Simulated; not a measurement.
The system is EuAl2Ga2, space group I4/mmm.

```cif
data_structure
_symmetry_space_group_name_H-M 'P 1'
_symmetry_Int_Tables_number 1
_cell_length_a 12.5161
_cell_length_b 10.9612
_cell_length_c 4.2723
_cell_angle_alpha 90.000
_cell_angle_beta 70.041
_cell_angle_gamma 28.864
_cell_volume 200.07
loop_
_atom_site_label
_atom_site_type_symbol
_atom_site_fract_x
_atom_site_fract_y
_atom_site_fract_z
_atom_site_occupancy
Eu1 Eu 0.00000 0.00000 0.00000 1
Eu2 Eu 0.50000 0.00000 0.00000 1
Al3 Al 0.00000 0.25000 0.50000 1
Al4 Al 0.50000 0.25000 0.50000 1
Al5 Al 0.50000 0.75000 0.50000 1
Al6 Al 0.00000 0.75000 0.50000 1
Ga7 Ga 0.00000 0.61412 0.00000 1
Ga8 Ga 0.50000 0.61412 0.00000 1
Ga9 Ga 0.00000 0.38588 0.00000 1
Ga10 Ga 0.50000 0.38588 0.00000 1
```

Computed with an electronic-structure code: PBEsol with U = 6 eV on Eu f; plane-wave spin-polarised DFT, collinear, default PAW files, self-consistent single point. Settings: cutoff 420 eV, 7×14×14 k-mesh, Fermi-Dirac occupations, smearing width 0.1 eV, search for lower states off, initial order antiferro q=(1/2,1/2,1/2) +-, supercell matrix ([2, 0, 0], [1, 1, 0], [1, 0, 1]), start orbitals atoms, PAW set soft 2, starting moments 7 -7 0 0 0 0 0 0 0 0 μB. Functional: PBEsol with U = 6 eV on Eu f. The cell is a computed entry of a database, at its computed volume; whether it is the phase that this substance takes at low temperature was not checked, so the results belong to this structure alone. The program's own search for lower states was off in the run that this rests on. The 4f shell is half filled, so it carries no orbital moment to first order.

Q: Give the site moment at this level of theory.

By Hund's rule a half-filled 4f shell holds seven parallel spins, so Eu carries about 7 μB. Opposed moments of equal size cancel, so the cell has no net moment. Symmetry leaves 3 kinds of site among the 10 atoms, and equivalent atoms carry values of equal size. Of the site moment by atom, the largest in size is 6.93 μB, on Eu1.

Site moment by atom:

```
atom  site moment (μB)
 Eu1              6.93
 Eu2             -6.93
 Al3              0.00
 Al4              0.00
 Al5              0.00
 Al6              0.00
 Ga7              0.01
 Ga8             -0.01
 Ga9              0.01
Ga10             -0.01
```

Measured cost: 52 s on 4 threads of Intel Xeon Platinum 8223CL at 3.00GHz (Skylake/Cascade Lake), shared host (SCF, PBEsol+U, spin-polarised, EuAl2Ga2, 10 atoms, k-mesh 7×14×14, cutoff 420 eV).

[Logs and program files are shortened in this print: banners, set-up blocks, solver, clock and traceback lines can be left out without a mark of their own.]

[Logs are printed without paths, hosts, clocks, repeated set-up lines and the standing remarks that a program may print on its own settings, such as how far it seeks lower states.]

[Hosts, paths, dates, database ids (printed as entryN), source tags and the programs' standing remarks are cut or masked in the printed files.]

[Where a cell is said to come from a database of computed structures, the database is the Materials Project.]
